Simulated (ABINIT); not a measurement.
# A GW chain in ABINIT: AlN (P6_3/mmc), part 2 of 3

Aim: the G0W0 gap of AlN (P6_3/mmc) on LDA, step by step.

ABINIT 10.8.3; LDA and many-body steps on it, plane waves. Known limits of the many-body steps: not at the basis limit; coarse k mesh.

So far. Step 2 (Ground state): The gap is direct, at Γ.

## (3) Bands along the symmetry lines

Level of this step: DFT, LDA, plane waves, norm-conserving pseudopotentials (ABINIT).

Levels along a band path, at the cheap level, show where the edges lie and whether the meshes to come will hold them.

run.abi reads:

```
acell 3*1.0 Angstrom
rprim 
  3.312115741816 -0.000000000004 0.000000000000
  -1.656057870905 2.868376372688 0.000000000000
  0.000000000000 0.000000000000 4.187563000000
ntypat 2
znucl 13 7
natom 4
typat 1 1 2 2
xred 
  0.333333333333 0.666666666667 0.750000000000
  0.666666666667 0.333333333333 0.250000000000
  0.333333333333 0.666666666667 0.250000000000
  0.666666666667 0.333333333333 0.750000000000
pp_dirpath "pseudos"
pseudos "Al.upf, N.upf"
ecut 36
iscf -2
irdden 1
kptopt 0
nkpt 75
kpt 
  0.00000000 0.00000000 0.00000000
  0.06250000 0.00000000 0.00000000
  0.12500000 0.00000000 0.00000000
  0.18750000 0.00000000 0.00000000
  0.25000000 0.00000000 0.00000000
  0.31250000 0.00000000 0.00000000
  0.37500000 0.00000000 0.00000000
  0.43750000 0.00000000 0.00000000
  0.50000000 0.00000000 0.00000000
  0.47916667 0.04166667 0.00000000
  0.45833333 0.08333333 0.00000000
  0.43750000 0.12500000 0.00000000
  0.41666666 0.16666666 0.00000000
  0.39583333 0.20833333 0.00000000
  0.37500000 0.25000000 0.00000000
  0.35416666 0.29166666 0.00000000
  0.33333333 0.33333333 0.00000000
  0.29166666 0.29166666 0.00000000
  0.25000000 0.25000000 0.00000000
  0.20833333 0.20833333 0.00000000
  0.16666666 0.16666666 0.00000000
  0.12500000 0.12500000 0.00000000
  0.08333333 0.08333333 0.00000000
  0.04166667 0.04166667 0.00000000
  0.00000000 0.00000000 0.00000000
  0.00000000 0.00000000 0.06250000
  0.00000000 0.00000000 0.12500000
  0.00000000 0.00000000 0.18750000
  0.00000000 0.00000000 0.25000000
  0.00000000 0.00000000 0.31250000
  0.00000000 0.00000000 0.37500000
  0.00000000 0.00000000 0.43750000
  0.00000000 0.00000000 0.50000000
  0.06250000 0.00000000 0.50000000
  0.12500000 0.00000000 0.50000000
  0.18750000 0.00000000 0.50000000
  0.25000000 0.00000000 0.50000000
  0.31250000 0.00000000 0.50000000
  0.37500000 0.00000000 0.50000000
  0.43750000 0.00000000 0.50000000
  0.50000000 0.00000000 0.50000000
  0.47916667 0.04166667 0.50000000
  0.45833333 0.08333333 0.50000000
  0.43750000 0.12500000 0.50000000
  0.41666666 0.16666666 0.50000000
  0.39583333 0.20833333 0.50000000
  0.37500000 0.25000000 0.50000000
  0.35416666 0.29166666 0.50000000
  0.33333333 0.33333333 0.50000000
  0.29166666 0.29166666 0.50000000
  0.25000000 0.25000000 0.50000000
  0.20833333 0.20833333 0.50000000
  0.16666666 0.16666666 0.50000000
  0.12500000 0.12500000 0.50000000
  0.08333333 0.08333333 0.50000000
  0.04166667 0.04166667 0.50000000
  0.00000000 0.00000000 0.50000000
  0.50000000 0.00000000 0.50000000
  0.50000000 0.00000000 0.43750000
  0.50000000 0.00000000 0.37500000
  0.50000000 0.00000000 0.31250000
  0.50000000 0.00000000 0.25000000
  0.50000000 0.00000000 0.18750000
  0.50000000 0.00000000 0.12500000
  0.50000000 0.00000000 0.06250000
  0.50000000 0.00000000 0.00000000
  0.33333333 0.33333333 0.50000000
  0.33333333 0.33333333 0.43750000
  0.33333333 0.33333333 0.37500000
  0.33333333 0.33333333 0.31250000
  0.33333333 0.33333333 0.25000000
  0.33333333 0.33333333 0.18750000
  0.33333333 0.33333333 0.12500000
  0.33333333 0.33333333 0.06250000
  0.33333333 0.33333333 0.00000000
istwfk *1
nband 19
nbdbuf 6
tolwfr 1e-07
nstep 50
prtwf 0
prtvol 0
indata_prefix "in"
outdata_prefix "out"
tmpdata_prefix "tmp"
```

Started as:

```sh
OMP_NUM_THREADS=1 mpirun -n 4 abinit run.abi > log
```

Numbers of over 12 decimals in the logs are rounded to 6 here.

What it wrote:

```text
.Version 10.8.3 of ABINIT. v10.8.2 released Aug 2026.

 Symmetries : space group P6_3/m m c (#194); Bravais hP (primitive hexag.)
[... echo of the input left out ...]
== DATASET  1 ==================================================================
-   mpi_nproc: 4, omp_nthreads: 1 (-1 if OMP is not activated)

--- !DatasetInfo
iteration_state: {dtset: 1, }
dimensions: {natom: 4, nkpt: 75, mband: 19, nsppol: 1, nspinor: 1, nspden: 1, mpw: 2805, }
cutoff_energies: {ecut:  36.0, pawecutdg:  -1.0, }
electrons: {nelect:   1.60000000E+01, charge:   0.00000000E+00, occopt:   1.00000000E+00, tsmear:   1.00000000E-02, }

 Real(R)+Recip(G) space primitive vectors, cartesian coordinates (Bohr,Bohr^-1):
 R(1)=  6.2589916  0.0000000  0.0000000  G(1)=  0.1597701  0.0922433  0.0000000
 R(2)= -3.1294958  5.4204458  0.0000000  G(2)=  0.0000000  0.1844867  0.0000000
 R(3)=  0.0000000  0.0000000  7.9133472  G(3)=  0.0000000  0.0000000  0.1263688
 Unit cell volume ucvol=  2.6847237E+02 bohr^3
 Angles (23,13,12)=  9.00000000E+01  9.00000000E+01  1.20000000E+02 degrees

 getcut: wavevector=  0.0000  0.0000  0.0000  ngfft=  36  36  45
         ecut(hartree)=     36.000   => boxcut(ratio)=   2.05862

--- Pseudopotential description ------------------------------------------------
- Al Generated using ONCVPSP code by D. R. Hamann
- 13.00000   3.00000  180309                  znucl, zion, pspdat
12 -1012 2 -1 1854                            pspcod,pspxc,lmax,lloc,mmax
     nproj     2     2     2
  pspatm : epsatm=    0.57439143
         --- l  ekb(1:nproj) -->
             0    5.725870    0.726131
             1    6.190420    0.914022
             2   -4.229503   -0.925599
 pspatm: atomic psp has been read  and splines computed

- N Generated using ONCVPSP code by D. R. Hamann
-  7.00000   5.00000  180309                  znucl, zion, pspdat
12 -1012 1 -1 1058                            pspcod,pspxc,lmax,lloc,mmax
     nproj     2     2     0
  pspatm : epsatm=    5.30777321
         --- l  ekb(1:nproj) -->
[...]
pspatm: atomic psp has been read  and splines computed

--------------------------------------------------------------------------------

================================================================================
 prteigrs : about to open file out_EIG
 Non-SCF case, kpt    1 (  0.00000  0.00000  0.00000), residuals and eigenvalues=
  1.68E-08  1.78E-08  9.09E-08  4.39E-08  8.08E-08  3.16E-08  7.74E-08  6.94E-08
  4.55E-08  2.88E-08  5.36E-08  2.43E-08  1.61E-08  8.25E-08  1.94E-06  5.72E-08
[...]
-3.3554E-01 -1.9833E-01  2.1603E-02  1.5479E-01  1.5479E-01  2.1596E-01
  2.1596E-01  2.7484E-01  3.9603E-01  4.3142E-01  5.7190E-01  5.7190E-01
  6.8118E-01  6.8118E-01  7.0280E-01  7.1188E-01  7.1188E-01  7.4011E-01
  8.6487E-01
 Non-SCF case, kpt    2 (  0.06250  0.00000  0.00000), residuals and eigenvalues=
[...]
8.7497E-01
 Non-SCF case, kpt    3 (  0.12500  0.00000  0.00000), residuals and eigenvalues=
[...]
8.9171E-01
[...]
Non-SCF case, kpt   74 (  0.33333  0.33333  0.06250), residuals and eigenvalues=
[...]
1.0218E+00
 Non-SCF case, kpt   75 (  0.33333  0.33333  0.00000), residuals and eigenvalues=
[...]
1.3657E-01  1.8141E-01  4.6324E-01  4.9807E-01  5.9167E-01  5.9167E-01
  6.8043E-01  7.0898E-01  7.0898E-01  7.1438E-01  7.1438E-01  9.4053E-01
  1.0329E+00

--- !ResultsGS
iteration_state: {dtset: 1, }
comment   : Summary of ground state results
lattice_vectors:
- [  6.2589916,  -0.0000000,   0.0000000, ]
- [ -3.1294958,   5.4204458,   0.0000000, ]
- [  0.0000000,   0.0000000,   7.9133472, ]
lattice_lengths: [   6.25899,    6.25899,    7.91335, ]
lattice_angles: [ 90.000,  90.000, 120.000, ] # degrees, (23, 13, 12)
lattice_volume:   2.6847237E+02
convergence: {deltae:  0.000E+00, res2:  0.000E+00, residm:  9.983E-08, diffor:  0.000E+00, }
etotal    :  -2.56715052E+01
entropy   :   0.00000000E+00
fermie    :   2.74842722E-01
cartesian_stress_tensor: null
pressure_GPa: null
xred      :
- [  3.3333E-01,   6.6667E-01,   7.5000E-01, Al]
- [  6.6667E-01,   3.3333E-01,   2.5000E-01, Al]
- [  3.3333E-01,   6.6667E-01,   2.5000E-01,  N]
- [  6.6667E-01,   3.3333E-01,   7.5000E-01,  N]
cartesian_forces: null
force_length_stats: {min: null, max: null, mean: null, }

 Integrated electronic density in atomic spheres:
 ------------------------------------------------
 Atom  Sphere_radius  Integrated_density
[...]
================================================================================

 ----iterations are completed or convergence reached----

 Mean square residual over all n,k,spin=   42.728E-09; max=  99.830E-09
 reduced coordinates (array xred) for    4 atoms
[...]
cartesian coordinates (angstrom) at end:
    1      2e-12     1.912251     3.140672
    2      1.656058     0.956125     1.046891
    3      2e-12     1.912251     1.046891
    4      1.656058     0.956125     3.140672
 length scales=  1.889726125908  1.889726125908  1.889726125908 bohr
              =  1.000000000000  1.000000000000  1.000000000000 angstroms
 prteigrs : about to open file out_EIG
 Eigenvalues (hartree) for nkpt=  75  k points:
 kpt#   1, nband= 19, wtk=  1.00000, kpt=  0.0000  0.0000  0.0000 (reduced coord)
[...]
kpt#   2, nband= 19, wtk=  1.00000, kpt=  0.0625  0.0000  0.0000 (reduced coord)
[...]
kpt#   3, nband= 19, wtk=  1.00000, kpt=  0.1250  0.0000  0.0000 (reduced coord)
[...]
kpt#  74, nband= 19, wtk=  1.00000, kpt=  0.3333  0.3333  0.0625 (reduced coord)
[...]
0.72692    0.93832    1.02184
 kpt#  75, nband= 19, wtk=  1.00000, kpt=  0.3333  0.3333  0.0000 (reduced coord)
  -0.23984   -0.23984    0.02758    0.10839    0.10839    0.13657    0.13657    0.18141
   0.46324    0.49807    0.59167    0.59167    0.68043    0.70898    0.70898    0.71438
   0.71438    0.94053    1.03285

== END DATASET(S) ==============================================================
================================================================================

 -outvars: echo values of variables after computation  --------
            nband          19
             nkpt          75
          spgroup         194
 [... the other variables as echoed above ...]

 Calculation completed.
```

The job ended after 10 s (4 MPI ranks of Arm Neoverse V2, shared host; peak memory 0.3 GiB; 42 s of CPU time).

This step gave:

| Item | Value |
| --- | --- |
| gap | 3.298 eV |
| k of the valence top | 0, 0, 0 |
| k of the conduction bottom | 0, 0, 0 |
| least direct gap | 3.298 eV |

The gap is 3.298 eV, as in the run before at this level.

The electronic bands at the labelled points (eV, zero at the top of the highest filled band; v1 is the highest filled band, c1 the lowest empty one):

```tsv
point	v4	v3	v2	v1	c1	c2	c3	c4
Γ	-3.27	-1.60	-1.60	0.00	3.30	4.26	8.08	8.08
halfway	-3.98	-3.21	-1.44	-1.11	4.64	5.98	7.59	8.71
M	-4.49	-4.32	-2.89	-1.46	3.74	7.01	7.12	9.15
halfway	-4.49	-4.27	-3.08	-2.02	4.87	5.85	7.89	8.76
K	-4.53	-3.76	-3.76	-2.54	5.13	6.07	8.62	8.62
halfway	-4.93	-2.99	-1.74	-1.42	5.23	6.51	7.08	7.65
Γ	-3.27	-1.60	-1.60	0.00	3.30	4.26	8.08	8.08
halfway	-3.04	-1.86	-1.86	-1.38	4.39	4.91	7.84	7.84
A	-2.47	-2.47	-2.47	-2.47	5.59	5.59	8.29	8.29
halfway	-2.89	-2.89	-1.87	-1.87	5.29	5.29	8.92	8.92
L	-3.25	-3.25	-1.74	-1.74	4.98	4.98	9.13	9.13
halfway	-4.33	-4.33	-1.12	-1.12	5.74	5.74	8.84	8.84
H	-5.16	-5.16	-0.81	-0.81	6.77	6.77	7.96	7.96
halfway	-3.44	-3.44	-1.53	-1.53	5.52	5.52	8.83	8.83
A	-2.47	-2.47	-2.47	-2.47	5.59	5.59	8.29	8.29
jump to L	-3.25	-3.25	-1.74	-1.74	4.98	4.98	9.13	9.13
halfway	-4.16	-3.43	-2.08	-1.50	4.39	4.96	8.95	9.87
M	-4.49	-4.32	-2.89	-1.46	3.74	7.01	7.12	9.15
jump to H	-5.16	-5.16	-0.81	-0.81	6.77	6.77	7.96	7.96
halfway	-6.11	-3.53	-1.91	-1.91	6.20	6.32	8.47	8.47
K	-4.53	-3.76	-3.76	-2.54	5.13	6.07	8.62	8.62
```

## (4) Empty states on the mesh, 3×3×4 mesh, 1026 bands

The sums over transitions need many empty states on a uniform mesh; this step solves for them.

run.abi reads:

```
acell 3*1.0 Angstrom
rprim 
  3.312115741816 -0.000000000004 0.000000000000
  -1.656057870905 2.868376372688 0.000000000000
  0.000000000000 0.000000000000 4.187563000000
ntypat 2
znucl 13 7
natom 4
typat 1 1 2 2
xred 
  0.333333333333 0.666666666667 0.750000000000
  0.666666666667 0.333333333333 0.250000000000
  0.333333333333 0.666666666667 0.250000000000
  0.666666666667 0.333333333333 0.750000000000
pp_dirpath "pseudos"
pseudos "Al.upf, N.upf"
ecut 36
ngkpt 3 3 4
nshiftk 1
shiftk 0 0 0
kptopt 1
chksymbreak 0
irdden 1
istwfk *1
nband 1026
prtvol 0
optdriver 6
gwr_task "HDIAGO"
paral_kgb 0
occopt 1
indata_prefix "in"
outdata_prefix "out"
tmpdata_prefix "tmp"
```

What it wrote:

```text
[banner, memory and clock lines left out]
.Version 10.8.3 of ABINIT. v10.8.2 released Aug 2026.

 Symmetries : space group P6_3/m m c (#194); Bravais hP (primitive hexag.)
[... echo of the input left out ...]
== DATASET  1 ==================================================================
-   mpi_nproc: 4, omp_nthreads: 1 (-1 if OMP is not activated)

--- !DatasetInfo
iteration_state: {dtset: 1, }
dimensions: {natom: 4, nkpt: 9, mband: 1026, nsppol: 1, nspinor: 1, nspden: 1, mpw: 2799, }
cutoff_energies: {ecut:  36.0, pawecutdg:  -1.0, }
electrons: {nelect:   1.60000000E+01, charge:   0.00000000E+00, occopt:   1.00000000E+00, tsmear:   1.00000000E-02, }

.Using double precision arithmetic; gwpc =  8

- Reading GS density from: in_DEN

--- Pseudopotential description ------------------------------------------------
- Al Generated using ONCVPSP code by D. R. Hamann
- 13.00000   3.00000  180309                  znucl, zion, pspdat
12 -1012 2 -1 1854                            pspcod,pspxc,lmax,lloc,mmax
     nproj     2     2     2
  pspatm : epsatm=    0.57439143
         --- l  ekb(1:nproj) -->
             0    5.725870    0.726131
             1    6.190420    0.914022
             2   -4.229503   -0.925599
 pspatm: atomic psp has been read  and splines computed

- N Generated using ONCVPSP code by D. R. Hamann
-  7.00000   5.00000  180309                  znucl, zion, pspdat
12 -1012 1 -1 1058                            pspcod,pspxc,lmax,lloc,mmax
     nproj     2     2     0
  pspatm : epsatm=    5.30777321
         --- l  ekb(1:nproj) -->
             0    7.408032    0.617798
             1   -4.361519   -1.032581
 pspatm: atomic psp has been read  and splines computed

   1.88229268E+02                                ecore*ucvol(ha*bohr**3)

 Total charge density [el/Bohr^3]
)     Maximum=    5.4123E-01  at reduced coord.    0.6667    0.3333    0.8222
)     Minimum=    1.1363E-03  at reduced coord.    0.6667    0.3333    0.2444
   Integrated=    1.6000E+01

 === KS gaps after direct diagonalization ===
 Direct band gap semiconductor
 Fundamental gap:     3.298 (eV)
   VBM:     7.479 (eV) at k: [ 0.0000E+00,  0.0000E+00,  0.0000E+00]
   CBM:    10.777 (eV) at k: [ 0.0000E+00,  0.0000E+00,  0.0000E+00]
 Direct gap:         3.298 (eV) at k: [ 0.0000E+00,  0.0000E+00,  0.0000E+00]

== END DATASET(S) ==============================================================

 -outvars: echo values of variables after computation  --------
           etotal      0.0000000000E+00
            nband        1026
             nkpt           9
          spgroup         194
 [... the other variables as echoed above ...]

 Calculation completed.
```

The job ended after 49 s (4 MPI ranks; peak memory 2 GiB).

This step gave:

```
gap                                                           : 3.298 eV
k of the valence top                                          : 0, 0, 0
k of the conduction bottom                                    : 0, 0, 0
least direct gap                                              : 3.298 eV
k points computed                                             : 9
lowest point of the top converged band, above the valence top : 478.4705 eV
```

On this mesh the gap is 3.298 eV.

## (5) Screening, 3×3×4 mesh, 1018 bands, screening to 598.7 eV

The RPA dielectric matrix is built and inverted for each q.

This step: RPA screening on LDA, plane waves, norm-conserving pseudopotentials.

run.abi: that of step 4 with these lines changed.

```diff
@@ -22,10 +22,11 @@
 chksymbreak 0
-irdden 1
 istwfk *1
-nband 1026
-prtvol 0
-optdriver 6
-gwr_task "HDIAGO"
-paral_kgb 0
 occopt 1
+irdwfk 1
+optdriver 3
+nband 1018
+ecuteps 22
+inclvkb 2
+awtr 1
+symchi 1
 indata_prefix "in"
```

What it wrote:

```text
.Version 10.8.3 of ABINIT. v10.8.2 released Aug 2026.

 Symmetries : space group P6_3/m m c (#194); Bravais hP (primitive hexag.)
[... echo of the input left out ...]
== DATASET  1 ==================================================================
-   mpi_nproc: 4, omp_nthreads: 1 (-1 if OMP is not activated)

--- !DatasetInfo
iteration_state: {dtset: 1, }
dimensions: {natom: 4, nkpt: 9, mband: 1018, nsppol: 1, nspinor: 1, nspden: 1, mpw: 2799, }
cutoff_energies: {ecut:  36.0, pawecutdg:  -1.0, }
electrons: {nelect:   1.60000000E+01, charge:   0.00000000E+00, occopt:   1.00000000E+00, tsmear:   1.00000000E-02, }

 SCREENING: Calculation of the susceptibility and dielectric matrices

 Based on a program developped by R.W. Godby, V. Olevano, G. Onida, and L. Reining.
 Incorporated in ABINIT by V. Olevano, G.-M. Rignanese, and M. Torrent.
.Using double precision arithmetic ; gwpc =  8

[... cell and pseudopotentials left out ...]
--------------------------------------------------------------------------------

 ==== K-mesh for the wavefunctions ====
 Number of points in the irreducible wedge :     9
[... list of points left out ...]
 Together with 24 symmetry operations and time-reversal symmetry
 yields    36 points in the full Brillouin Zone.

 ==== Q-mesh for the screening function ====
 Number of points in the irreducible wedge :     9
[... list of points left out ...]
 Together with 24 symmetry operations and time-reversal symmetry
 yields    36 points in the full Brillouin Zone.

 setmesh: FFT mesh size selected  =    27x   27x   40
          total number of points  =        29160

 vcoul_init : cutoff-mode = AUXILIARY_FUNCTION
 q-points for optical limit:   1
     1)      0.000010    0.000020    0.000030

- screening: taking advantage of time-reversal symmetry
- Maximum band index for partially occupied states nbvw = 8
- Remaining bands to be divided among processors   nbcw = 1010
- Number of bands treated by each node ~252

 Number of electrons calculated from density =   16.0000; Expected =   16.0000
 average of density, n =  0.059596
 r_s =    1.5882
 omega_plasma =   23.5486 [eV]

 calculating chi0 at frequencies [eV] :
  1    0.000000E+00    0.000000E+00
  2    0.000000E+00    2.354864E+01

--------------------------------------------------------------------------------
  q-point number  1        q = ( 0.000000, 0.000000, 0.000000) [r.l.u.]
--------------------------------------------------------------------------------
[... chi0 elements left out ...]
 For q-point:  0.000010 0.000020 0.000030
  dielectric constant =   4.7325
  dielectric constant without local fields =   5.2138

  Average fulfillment of the sum rule on Im[epsilon] for q-point    1 :     99.93  [%]
[... wings left out ...]
  q-point number  2        q = ( 0.333333, 0.000000, 0.000000) [r.l.u.]
--------------------------------------------------------------------------------
[... chi0 elements left out ...]
  Average fulfillment of the sum rule on Im[epsilon] for q-point    2 :    100.27  [%]

 [... 7 further q-points ...]
```

Wall time 19 min (4 MPI ranks); peak memory 5.5 GiB.

Numbers from this step:

- ε∞ with local fields, on this mesh, along the program's q direction: 4.732
- the same without local fields: 5.214
- plasma frequency: 23.55 eV
- plane waves in the screening matrix: 1349

Local fields lower ε∞ by 9 %. On a Γ-centred mesh this coarse the value itself is usually too large, while a short band sum pulls it down.

(Part 2 of 3 ends here.)

[Paths, hosts, dates, memory and timing lines, banners, echoed tables and standing remarks are left out of the program output.]

[Logs are printed without paths, hosts, clocks, repeated set-up lines and the standing remarks that a program may print on its own settings, such as how far it seeks lower states.]

[Runs of the session that timed out or met a known fault of the program may be left out.]

[Hosts, paths, dates, database ids (printed as entryN), source tags and the programs' standing remarks are cut or masked in the printed files.]

[G0W0 gaps are taken among the corrected bands and points alone; a level outside them can change the order at an edge.]

[Where the unnamed code stands beside ABINIT at settings called matched, ABINIT's density can come from a denser mesh and the files from another edition; pairs whose starting gaps differed by over 0.03 eV were left out, so agreement reads better than it is.]
